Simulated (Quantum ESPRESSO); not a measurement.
# CsPbBr3 (Pm-3m): potentials for phonons, part 2 of 3

Wanted: the same phonon run on CsPbBr3 (Pm-3m) at several levels.

Quantum ESPRESSO 7.5; DFT LDA, scalar-relativistic, plane waves, PseudoDojo norm-conserving pseudopotentials.

So far. Step 2 (A probe with smearing): A gap of 1.4 eV opens on this mesh, so the crystal is taken as an insulator; the start stands at -1.0 GPa. Step 4 (Ground state): The cell stands at 0 GPa, close enough for phonons.

### 5. Linear response at Γ

At q = 0 one unit cell holds all displacements; symmetry groups them into irreducible representations that are solved one by one. The response to a field gives ε∞ and the Born charges, which polar modes need.

ph.in reads:

```
phonons
&INPUTPH
  prefix = 'x'
  outdir = './tmp'
  fildyn = 'g.dyn'
  tr2_ph = 1.0d-18
  epsil  = .true.
/
0.000000000000 0.000000000000 0.000000000000
```

Launch:

```console
$ OMP_NUM_THREADS=1 mpirun -n 4 ph.x -nk 4 -in ph.in > ph.out
```

What it wrote:

```text
[banners, grids, parts of the stress and lines that vanish by symmetry left out]
[banner, memory and clock lines left out]
Program PHONON v.7.5

     ./tmp/x.save/

     IMPORTANT: XC functional enforced from input :
     Exchange-correlation= PW
                           (   1   4   0   0   0   0   0)
     Any further DFT definition will be discarded
     Please, verify this is what you really want

     G-vector sticks info

     Reading collected, re-writing distributed wavefunctions in ./tmp/

     Number and degeneracy of irreps per q-point
       N         xq(1)         xq(2)         xq(3)   N irreps
       1   0.000000000   0.000000000   0.000000000       5
        3   3   3   3   3

     Calculation of q =    0.0000000   0.0000000   0.0000000

     phonons

     bravais-lattice index     =            1
     lattice parameter (alat)  =      10.9242  a.u.
     unit-cell volume          =    1303.6814 (a.u.)^3
     number of atoms/cell      =            5
     number of atomic types    =            3
     kinetic-energy cut-off    =      56.0000  Ry
     charge density cut-off    =     224.0000  Ry
     convergence threshold     =      1.0E-18
     beta                      =       0.7000
     number of iterations used =            4
     Exchange-correlation= PW
                           (   1   4   0   0   0   0   0)

     celldm(1)=   10.92422  celldm(2)=    0.00000  celldm(3)=    0.00000
     celldm(4)=    0.00000  celldm(5)=    0.00000  celldm(6)=    0.00000

     crystal axes: (cart. coord. in units of alat)
               a(1) = (  1.0000  0.0000  0.0000 )
               a(2) = (  0.0000  1.0000  0.0000 )
               a(3) = (  0.0000  0.0000  1.0000 )

     reciprocal axes: (cart. coord. in units 2 pi/alat)
               b(1) = (  1.0000  0.0000  0.0000 )
               b(2) = (  0.0000  1.0000  0.0000 )
               b(3) = (  0.0000  0.0000  1.0000 )

     Atoms inside the unit cell:

     Cartesian axes

     site n.  atom      mass           positions (alat units)
        1  Cs    132.9055   tau(    1) = (    0.00000    0.00000    0.00000  )
        2  Pb    207.2000   tau(    2) = (    0.50000    0.50000    0.50000  )
        3  Br     79.9040   tau(    3) = (    0.00000    0.50000    0.50000  )
        4  Br     79.9040   tau(    4) = (    0.50000    0.00000    0.50000  )
        5  Br     79.9040   tau(    5) = (    0.50000    0.50000    0.00000  )

     Computing dynamical matrix for
                    q = (   0.0000000   0.0000000   0.0000000 )

     49 Sym.Ops. (with q -> -q+G )

     G cutoff =  677.1256  (  73885 G-vectors)     FFT grid: ( 54, 54, 54)
     number of k points=    10
                       cart. coord. in units 2pi/alat
        k(    1) = (   0.0000000   0.0000000   0.0000000), wk =   0.0312500
        k(    2) = (   0.0000000   0.0000000   0.2500000), wk =   0.1875000
        k(    3) = (   0.0000000   0.0000000  -0.5000000), wk =   0.0937500
        [... further k-points left out ...]

     PseudoPot. # 1 for Cs read from file:
     ./pseudo/Cs.upf
     Pseudo is Norm-conserving + core correction, Zval =  9.0

     PseudoPot. # 2 for Pb read from file:
     ./pseudo/Pb.upf
     Pseudo is Norm-conserving + core correction, Zval = 14.0

     PseudoPot. # 3 for Br read from file:
     ./pseudo/Br.upf
     Pseudo is Norm-conserving + core correction, Zval =  7.0

     Mode symmetry, O_h (m-3m)  point group:

     Electric field:
     Dielectric constant
     Born effective charges as d Force / d E

     Atomic displacements:
     There are    5 irreducible representations

     Representation     1      3 modes -  To be done

     Representation     2      3 modes -  To be done

     Representation     3      3 modes -  To be done

     Representation     4      3 modes -  To be done

     Representation     5      3 modes -  To be done

     Alpha used in Ewald sum =   2.1000

     Electric Fields Calculation

      iter #   1   av.it.:   6.8
      thresh= 1.000E-02 alpha_mix =  0.700 |ddv_scf|^2 =  1.796E-07

      [... iterations left out ...]
      iter #  10   av.it.:  13.9
      thresh= 1.599E-10 alpha_mix =  0.700 |ddv_scf|^2 =  9.188E-20

     End of electric fields calculation

          Dielectric constant in cartesian axis

          (       7.696340433       0.000000000       0.000000000 )
          (       0.000000000       7.696340433       0.000000000 )
          (       0.000000000       0.000000000       7.696340433 )

          Effective charges (d Force / dE) in cartesian axis without acoustic sum rule applied (asr)

           atom    1  Cs    Mean Z*:        1.31495
      Ex  (        1.31495        0.00000        0.00000 )
      Ey  (        0.00000        1.31495        0.00000 )
      Ez  (        0.00000        0.00000        1.31495 )
           atom    2  Pb    Mean Z*:        4.35391
      Ex  (        4.35391        0.00000        0.00000 )
      Ey  (        0.00000        4.35391        0.00000 )
      Ez  (        0.00000        0.00000        4.35391 )
           atom    3  Br    Mean Z*:       -2.22770
      Ex  (       -5.87561        0.00000        0.00000 )
      Ey  (        0.00000       -0.40375        0.00000 )
      Ez  (        0.00000        0.00000       -0.40375 )
           atom    4  Br    Mean Z*:       -2.22770
      Ex  (       -0.40375        0.00000        0.00000 )
      Ey  (        0.00000       -5.87561        0.00000 )
      Ez  (        0.00000        0.00000       -0.40375 )
           atom    5  Br    Mean Z*:       -2.22770
      Ex  (       -0.40375        0.00000        0.00000 )
      Ey  (        0.00000       -0.40375        0.00000 )
      Ez  (        0.00000        0.00000       -5.87561 )

          Effective charges Sum: Mean:       -1.01424
             -1.01424        0.00000        0.00000
              0.00000       -1.01424        0.00000
              0.00000        0.00000       -1.01424

          Effective charges (d Force / dE) in cartesian axis with asr applied:
           atom    1  Cs    Mean Z*:        1.51780
      E*x (        1.51780        0.00000        0.00000 )
      E*y (        0.00000        1.51780        0.00000 )
      E*z (        0.00000        0.00000        1.51780 )
           atom    2  Pb    Mean Z*:        4.55676
      E*x (        4.55676        0.00000        0.00000 )
      E*y (        0.00000        4.55676        0.00000 )
      E*z (        0.00000        0.00000        4.55676 )
           atom    3  Br    Mean Z*:       -2.02486
      E*x (       -5.67276        0.00000        0.00000 )
      E*y (        0.00000       -0.20090        0.00000 )
      E*z (        0.00000        0.00000       -0.20090 )
           atom    4  Br    Mean Z*:       -2.02486
      E*x (       -0.20090        0.00000        0.00000 )
      E*y (        0.00000       -5.67276        0.00000 )
      E*z (        0.00000        0.00000       -0.20090 )
           atom    5  Br    Mean Z*:       -2.02486
      E*x (       -0.20090        0.00000        0.00000 )
      E*y (        0.00000       -0.20090        0.00000 )
      E*z (        0.00000        0.00000       -5.67276 )

     Representation #   1 modes #   1   2   3

     Self-consistent Calculation

      iter #   1   av.it.:   5.5
      thresh= 1.000E-02 alpha_mix =  0.700 |ddv_scf|^2 =  1.144E-07

      [... iterations left out ...]
      iter #  10   av.it.:  13.8
      thresh= 1.894E-10 alpha_mix =  0.700 |ddv_scf|^2 =  4.805E-20

     End of self-consistent calculation

     Convergence has been achieved

     Representation #   2 modes #   4   5   6

     Self-consistent Calculation

      iter #   1   av.it.:   6.8
      thresh= 1.000E-02 alpha_mix =  0.700 |ddv_scf|^2 =  9.381E-07

      [... iterations left out ...]
      iter #  10   av.it.:  14.5
      thresh= 1.046E-10 alpha_mix =  0.700 |ddv_scf|^2 =  7.478E-20

     End of self-consistent calculation

     Convergence has been achieved

     Representation #   3 modes #   7   8   9

     Self-consistent Calculation

      iter #   1   av.it.:   4.0
      thresh= 1.000E-02 alpha_mix =  0.700 |ddv_scf|^2 =  8.851E-08

      [... iterations left out ...]
      iter #   9   av.it.:  14.1
      thresh= 3.716E-10 alpha_mix =  0.700 |ddv_scf|^2 =  6.704E-19

     End of self-consistent calculation

     Convergence has been achieved

     Representation #   4 modes #  10  11  12

     Self-consistent Calculation

      iter #   1   av.it.:   5.7
      thresh= 1.000E-02 alpha_mix =  0.700 |ddv_scf|^2 =  1.441E-07

      [... iterations left out ...]
      iter #  10   av.it.:  13.7
      thresh= 1.459E-10 alpha_mix =  0.700 |ddv_scf|^2 =  1.161E-20

     End of self-consistent calculation

     Convergence has been achieved

     Representation #   5 modes #  13  14  15

     Self-consistent Calculation

      iter #   1   av.it.:   5.0
      thresh= 1.000E-02 alpha_mix =  0.700 |ddv_scf|^2 =  3.260E-08

      [... iterations left out ...]
      iter #   7   av.it.:  14.3
      thresh= 2.426E-10 alpha_mix =  0.700 |ddv_scf|^2 =  5.190E-20

     End of self-consistent calculation

     Convergence has been achieved

     Number of q in the star =    1
     List of q in the star:
          1   0.000000000   0.000000000   0.000000000

          Dielectric constant in cartesian axis

          (       7.696340433       0.000000000       0.000000000 )
          (       0.000000000       7.696340433       0.000000000 )
          (       0.000000000       0.000000000       7.696340433 )

          Effective charges (d Force / dE) in cartesian axis without acoustic sum rule applied (asr)

           atom    1  Cs    Mean Z*:        1.31495
      Ex  (        1.31495        0.00000        0.00000 )
      Ey  (        0.00000        1.31495        0.00000 )
      Ez  (        0.00000        0.00000        1.31495 )
           atom    2  Pb    Mean Z*:        4.35391
      Ex  (        4.35391        0.00000        0.00000 )
      Ey  (        0.00000        4.35391        0.00000 )
      Ez  (        0.00000        0.00000        4.35391 )
           atom    3  Br    Mean Z*:       -2.22770
      Ex  (       -5.87561        0.00000        0.00000 )
      Ey  (        0.00000       -0.40375        0.00000 )
      Ez  (        0.00000        0.00000       -0.40375 )
           atom    4  Br    Mean Z*:       -2.22770
      Ex  (       -0.40375        0.00000        0.00000 )
      Ey  (        0.00000       -5.87561        0.00000 )
      Ez  (        0.00000        0.00000       -0.40375 )
           atom    5  Br    Mean Z*:       -2.22770
      Ex  (       -0.40375        0.00000        0.00000 )
      Ey  (        0.00000       -0.40375        0.00000 )
      Ez  (        0.00000        0.00000       -5.87561 )

          Effective charges Sum: Mean:       -1.01424
             -1.01424        0.00000        0.00000
              0.00000       -1.01424        0.00000
              0.00000        0.00000       -1.01424

          Effective charges (d Force / dE) in cartesian axis with asr applied:
           atom    1  Cs    Mean Z*:        1.51780
      E*x (        1.51780        0.00000        0.00000 )
      E*y (        0.00000        1.51780        0.00000 )
      E*z (        0.00000        0.00000        1.51780 )
           atom    2  Pb    Mean Z*:        4.55676
      E*x (        4.55676        0.00000        0.00000 )
      E*y (        0.00000        4.55676        0.00000 )
      E*z (        0.00000        0.00000        4.55676 )
           atom    3  Br    Mean Z*:       -2.02486
      E*x (       -5.67276        0.00000        0.00000 )
      E*y (        0.00000       -0.20090        0.00000 )
      E*z (        0.00000        0.00000       -0.20090 )
           atom    4  Br    Mean Z*:       -2.02486
      E*x (       -0.20090        0.00000        0.00000 )
      E*y (        0.00000       -5.67276        0.00000 )
      E*z (        0.00000        0.00000       -0.20090 )
           atom    5  Br    Mean Z*:       -2.02486
      E*x (       -0.20090        0.00000        0.00000 )
      E*y (        0.00000       -0.20090        0.00000 )
      E*z (        0.00000        0.00000       -5.67276 )

     Diagonalizing the dynamical matrix

     q = (    0.000000000   0.000000000   0.000000000 )

 **************************************************************************
     freq (    1) =      -0.839229 [THz] =     -27.993652 [cm-1]
     freq (    2) =      -0.839229 [THz] =     -27.993652 [cm-1]
     freq (    3) =      -0.839229 [THz] =     -27.993652 [cm-1]
     freq (    4) =      -0.708490 [THz] =     -23.632679 [cm-1]
     freq (    5) =      -0.708490 [THz] =     -23.632679 [cm-1]
     freq (    6) =      -0.708490 [THz] =     -23.632679 [cm-1]
     freq (    7) =       0.035679 [THz] =       1.190109 [cm-1]
     freq (    8) =       0.035679 [THz] =       1.190109 [cm-1]
     freq (    9) =       0.035679 [THz] =       1.190109 [cm-1]
     freq (   10) =       0.728475 [THz] =      24.299313 [cm-1]
     freq (   11) =       0.728475 [THz] =      24.299313 [cm-1]
     freq (   12) =       0.728475 [THz] =      24.299313 [cm-1]
     freq (   13) =       3.428769 [THz] =     114.371435 [cm-1]
     freq (   14) =       3.428769 [THz] =     114.371435 [cm-1]
     freq (   15) =       3.428769 [THz] =     114.371435 [cm-1]
 **************************************************************************

     Mode symmetry, O_h (m-3m)  point group:

     freq (   1-   3) =        -28.0  [cm-1]   --> T_1u G_15  G_4- I
     freq (   4-   6) =        -23.6  [cm-1]   --> T_2u G_25  G_5-
     freq (   7-   9) =          1.2  [cm-1]   --> T_1u G_15  G_4- I
     freq (  10-  12) =         24.3  [cm-1]   --> T_1u G_15  G_4- I
     freq (  13-  15) =        114.4  [cm-1]   --> T_1u G_15  G_4- I
```

The job ended after 13 min (4 MPI ranks of Arm Neoverse V2, shared host; 51 min of CPU time).

This step gave:

- miss of the charge sum rule: 1.014 e
- largest acoustic frequency at the zone centre before the sum rule: 1.19 cm⁻¹
- highest optical zone-centre mode (no LO-TO term): 114.4 cm⁻¹
- lowest optical zone-centre mode: -27.99 cm⁻¹
- mean high-frequency dielectric constant: 7.696
- largest Born charge in size (third of the trace): 4.354 e

Born charge (rows field, columns displacement), before the sum rule (e), principal values of the symmetric part by kind of site:

```csv
atom,atoms with these values,low,middle,high,mean
Cs1,1,1.31,1.31,1.31,1.31
Pb2,1,4.35,4.35,4.35,4.35
Br3,3,-5.88,-0.40,-0.40,-2.23
```

In full for Pb2:

```
4.35 0.00 0.00
0.00 4.35 0.00
0.00 0.00 4.35
```

High-frequency dielectric tensor:

```
7.70 0.00 0.00
0.00 7.70 0.00
0.00 0.00 7.70
```

The acoustic modes at Γ come out as far as 1.2 cm⁻¹ from zero, where they should vanish, a small numerical error; the Born charges miss their sum rule by 1.0 e, too much: mesh or cutoff is short for the field response. The lowest optical mode is imaginary, 28i cm⁻¹, an instability at this level and on this k mesh.

### 6. Zone-centre analysis

A rigid shift of the crystal must cost nothing, but grids and finite bases break this; the acoustic sum rule is imposed before the matrix is diagonalised again. With Born charges the intensities follow; a static dielectric tensor has no meaning with imaginary modes.

dynmat.in reads:

```
&INPUT
  fildyn = 'g.dyn'
  asr    = 'simple'
  fileig = 'dynmat.eig'
  lperm  = .true.
/
```

Launch:

```console
$ dynmat.x -in dynmat.in > dynmat.out
```

What it wrote:

```text
[banner, memory and clock lines left out]
Program DYNMAT v.7.5

     Reading Dynamical Matrix from file g.dyn
     ...Force constants read
     ...epsilon and Z* read
     A direction for q was not specified:TO-LO splitting will be absent

     Polarizability (A^3 units)
     multiply by 0.309395 for Clausius-Mossotti correction
       102.944353    0.000000    0.000000
         0.000000  102.944353    0.000000
         0.000000    0.000000  102.944353

     IR activities are in (D/A)^2/amu units

# mode   [cm-1]    [THz]      IR
    1    -28.02   -0.8400    0.3629
    2    -28.02   -0.8400    0.3629
    3    -28.02   -0.8400    0.3629
    4    -23.62   -0.7083    0.0000
    5    -23.62   -0.7083    0.0000
    6    -23.62   -0.7083    0.0000
    7     -0.00   -0.0000    0.0000
    8      0.00    0.0000    0.0000
    9      0.00    0.0000    0.0000
   10     24.25    0.7271    0.1244
   11     24.25    0.7271    0.1244
   12     24.25    0.7271    0.1244
   13    114.37    3.4287   11.5395
   14    114.37    3.4287   11.5395
   15    114.37    3.4287   11.5395

Electronic dielectric permittivity tensor (relative, adimensional)
         7.696340    0.000000    0.000000
         0.000000    7.696340    0.000000
         0.000000    0.000000    7.696340

 ... with zone-center polar mode contributions
        19.770555   -0.000000    0.000000
        -0.000000   19.770555   -0.000000
         0.000000   -0.000000   19.770555

[end of the log left out, with the tail of the file of modes that dynmat.x writes under the same name]
```

The job ended after 0.47 s (1 thread).

Read from the output:

- lowest optical zone-centre mode: -28.02 cm⁻¹

Unit eigenvectors of the mass-weighted matrix after the sum rule; no LO-TO term. Modes at Γ, with each element's share of the kinetic energy (negative means imaginary):

```
mode  frequency (cm⁻¹)  Cs %  Pb %  Br %
   1             -28.0    39     2    59
   2             -28.0    39     2    59
   3             -28.0    39     2    59
   4             -23.6     0     0   100
   5             -23.6     0     0   100
   6             -23.6     0     0   100
   7               0.0    23    36    41
   8               0.0    23    36    41
   9               0.0    23    36    41
  10              24.2    38    38    23
  11              24.2    38    38    23
  12              24.2    38    38    23
  13             114.4     0    24    76
  14             114.4     0    24    76
  15             114.4     0    24    76
```

Displacements in mode 1 (-28.0 cm⁻¹), the largest set to 1:
```
Cs1  0.00  0.01  0.89
Pb2  0.00  0.00  0.17
Br3  0.00 -0.01 -1.00
Br4  0.00  0.00 -1.00
Br5  0.00 -0.01  0.08
```

Displacements in mode 5 (-23.6 cm⁻¹), the largest set to 1:
```
Cs1  0.00  0.00  0.00
Pb2  0.00  0.00  0.00
Br3  0.00  0.10  1.00
Br4  0.24  0.00 -1.00
Br5 -0.24 -0.10  0.00
```

Degenerate modes summed, no LO-TO term; imaginary modes left out. Lines of the infrared spectrum (strongest = 100):

```
position (cm⁻¹)  lines merged  IR intensity, relative
             24             3                     1.1
            114             3                     100
```

The rule moves no optical mode by more than 0.1 cm⁻¹.

### 7. The LO-TO splitting (1 0 0)

A longitudinal polar mode sets up a macroscopic field that stiffens it; the term hangs on the direction from which q goes to zero.

dynmat.in reads:

```
&INPUT
  fildyn = 'g.dyn'
  asr    = 'simple'
  fileig = 'dynmat.eig'
  q(1)   = 1.0
  q(2)   = 0.0
  q(3)   = 0.0
/
```

Launch:

```console
$ dynmat.x -in dynmat.in > dynmat.out
```

What it wrote:

```text
[banner, memory and clock lines left out]
Program DYNMAT v.7.5

     Reading Dynamical Matrix from file g.dyn
     ...Force constants read
     ...epsilon and Z* read

     Polarizability (A^3 units)
     multiply by 0.309395 for Clausius-Mossotti correction
       102.944353    0.000000    0.000000
         0.000000  102.944353    0.000000
         0.000000    0.000000  102.944353

     IR activities are in (D/A)^2/amu units

# mode   [cm-1]    [THz]      IR
    1    -28.02   -0.8400    0.3629
    2    -28.02   -0.8400    0.3629
    3    -23.78   -0.7128    0.0634
    4    -23.62   -0.7083    0.0000
    5    -23.62   -0.7083    0.0000
    6    -23.62   -0.7083    0.0000
    7     -0.00   -0.0000    0.0000
    8     -0.00   -0.0000    0.0000
    9      0.00    0.0000    0.0000
   10     24.25    0.7271    0.1244
   11     24.25    0.7271    0.1244
   12     26.05    0.7809    0.0313
   13    114.37    3.4287   11.5395
   14    114.37    3.4287   11.5395
   15    173.27    5.1945   11.9321

[end of the log left out, with the tail of the file of modes that dynmat.x writes under the same name]
```

Run time: 0.47 s. Hardware: 1 thread.

This step gave:

- highest mode moved by the LO-TO term: 173.3 cm⁻¹

Zone-centre frequencies as printed; negative means imaginary. Modes:

| mode | frequency (cm⁻¹) |
| --- | --- |
| 1 | -28.02 |
| 2 | -28.02 |
| 3 | -23.78 |
| 4 | -23.62 |
| 5 | -23.62 |
| 6 | -23.62 |
| 7 | 0 |
| 8 | 0 |
| 9 | 0 |
| 10 | 24.25 |
| 11 | 24.25 |
| 12 | 26.05 |
| 13 | 114.4 |
| 14 | 114.4 |
| 15 | 173.3 |

The field moves 3 modes; the highest of them now lies at 173 cm⁻¹, where the highest that moved away lay at 114.

(Part 2 of 3 ends here.)

[Host names and launcher messages were left out of these logs when they were recorded.]

[Logs are printed without paths, hosts, clocks, repeated set-up lines and the standing remarks that a program may print on its own settings, such as how far it seeks lower states.]

[Hosts, paths, dates, database ids (printed as entryN), source tags and the programs' standing remarks are cut or masked in the printed files.]
